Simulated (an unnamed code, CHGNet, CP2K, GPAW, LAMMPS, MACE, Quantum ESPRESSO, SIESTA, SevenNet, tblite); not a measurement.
**Other levels on free surface of ionic liquid triethylsulfonium Cl- with Li salt at 450 K (71 atoms)**

The cell holds 71 atoms: 18 C, 3 S, 45 H, 4 Cl and 1 Li. Its edges and angles: a = 8.913 Å, b = 8.913 Å, c = 21.571 Å, α = 90.0°, β = 90.0°, γ = 90.0°. 3 triethylsulfonium, 4 Cl-, 1 Li+ placed at random, at 1.11 g/cm³, as a film with 12 Å of vacuum; overlaps pushed apart, then 10 ps at 490 K with Joung-Cheatham ions (J. Phys. Chem. B 112, 9020 (2008)); MMFF94 bonds, angles, torsions, charges and radii (Halgren, J. Comput. Chem. 17, 490 (1996)) in harmonic and 12-6 forms; charges of ions scaled by 0.8. Snapshot after 30 ps at 450 K and fixed volume. Vacuum lies along c.

Geometry: as built.

The reference, a calculation:

| Quantity | Value |
| --- | --- |
| method | Kohn-Sham DFT, PBE, SSSP efficiency 1.3.0 pseudopotentials, plane waves (Quantum ESPRESSO 7.5); sssp-pbe-1.3.0-efficiency, cutoffs 45/360 Ry, Γ point |
| r.m.s. force component | 1.027 eV/Å |
| longest force | 4.29 eV/Å |
| gap (highest filled to lowest empty level) | 0.8247 eV |
| time | 3.8 min on 2 MPI ranks of Arm Neoverse V2, shared host |
| CPU time | 7.7 min |

Q: Estimate the differences from the reference.
- CP2K GFN1-xTB, OT DIIS (CP2K 2026.2; 1 thread)
- GPAW PBE, LCAO dzp, h 0.2 Å (GPAW 26.7.0; 1 thread)
- GPAW PBE, LCAO dzp, h 0.28 Å (GPAW 26.7.0; 1 thread)
- tblite GFN1-xTB (tblite 0.8.0; 1 thread)
- MACE MPA-0 medium potential (MACE MPA-0 medium; 1 thread)
- CP2K PBE, DZVP-MOLOPT-SR, 280/50 Ry, OT DIIS (CP2K 2026.2; 1 thread)
- CP2K PBE, DZVP-UZH, 800/50 Ry, OT DIIS (CP2K 2026.2; 4 MPI ranks)
- CP2K PBE, DZVP-MOLOPT-SR, 800/30 Ry, OT DIIS (CP2K 2026.2; 2 threads)
- SIESTA PBE, DZP, shift 0.01 Ry, mesh 200 Ry (SIESTA 5.4.2; 1 thread)
- CP2K PBE, DZVP-MOLOPT-SR, 800/50 Ry, OT DIIS (CP2K 2026.2; 2 threads)

Differences are against the plane-wave reference, forces as r.m.s. over components; share is that over the reference's r.m.s. force, slope the least-squares factor from reference forces to these. Total energies of different programs have different zeros and aren't compared.

```csv
run,"Δ force, r.m.s. (meV/Å)",share (%),slope,Δ gap (eV),cores,CPU time,memory (GiB)
reference,-,-,-,-,2,7.7 min,2.6
"CP2K GFN1-xTB, OT DIIS",208,20.3,0.938,-,1,-,-
"GPAW PBE, LCAO dzp, h 0.2 Å",301,29.3,1.092,-0.451,1,-,-
"GPAW PBE, LCAO dzp, h 0.28 Å (coarse)",1003,97.7,1.119,-0.445,1,-,-
tblite GFN1-xTB,207,20.2,0.938,-,1,-,-
MACE MPA-0 medium potential,124,12.0,0.979,-,1,-,-
"CP2K PBE, DZVP-MOLOPT-SR, 280/50 Ry, OT DIIS (coarse)",60.3,5.87,1.029,-0.767,1,-,-
"CP2K PBE, DZVP-UZH, 800/50 Ry, OT DIIS",41.8,4.07,1.018,-0.562,4,-,-
"CP2K PBE, DZVP-MOLOPT-SR, 800/30 Ry, OT DIIS (coarse)",59.3,5.77,1.028,-0.767,2,-,-
"SIESTA PBE, DZP, shift 0.01 Ry, mesh 200 Ry",323,31.5,1.112,-,1,-,-
"CP2K PBE, DZVP-MOLOPT-SR, 800/50 Ry, OT DIIS",59.3,5.78,1.028,-0.767,2,-,-
```

Rows marked coarse were listed beforehand as settings not expected to be converged; some can still land near the reference.

CPU time is summed over cores on a shared host, where runs went side by side, so it is rough. Memory under MPI is the largest rank's times the ranks.

The PBE runs in local orbitals, coarse settings apart, differ by 4.1 % (CP2K PBE, DZVP-UZH, 800/50 Ry, OT DIIS) to 31 % (SIESTA PBE, DZP, shift 0.01 Ry, mesh 200 Ry); basis, grid and potentials can all enter. Tight binding differs by 20 % in each run; it is another model, with fitted parameters of its own, and the xTB methods hold dispersion. Machine-learned potentials differ by 12 % (MACE MPA-0 medium potential); they were trained on other programs' data. Runs with settings chosen to be coarse differ by 5.8 % (CP2K PBE, DZVP-MOLOPT-SR, 800/30 Ry, OT DIIS) to 98 % (GPAW PBE, LCAO dzp, h 0.28 Å), their programs' other errors included. Periodic xTB results under one method name differ between programs and library versions. With short bonds to hydrogen, sets of potentials differ among themselves by several per cent in forces even at converged cutoffs, so the reference isn't exact here either. Machine-learned potentials mimic data converged in k, so the reference's own k-point error enters their differences. The network of contacts between molecules at the start is that of the classical potential that made the cell, and needn't be the one that DFT or experiment would give. The electronic-structure runs sample only Γ, in a cell whose shortest periodic width is 9 Å.

[Logs are printed without paths, hosts, clocks, repeated set-up lines and the standing remarks that a program may print on its own settings, such as how far it seeks lower states.]

[Hosts, paths, dates, database ids (printed as entryN), source tags and the programs' standing remarks are cut or masked in the printed files.]

[The MMFF94 radii named for the starting cell were scaled by 0.96; in molecules described by MMFF94, hydrogen bound to N, O or S took a small fixed 12-6 site in their place.]
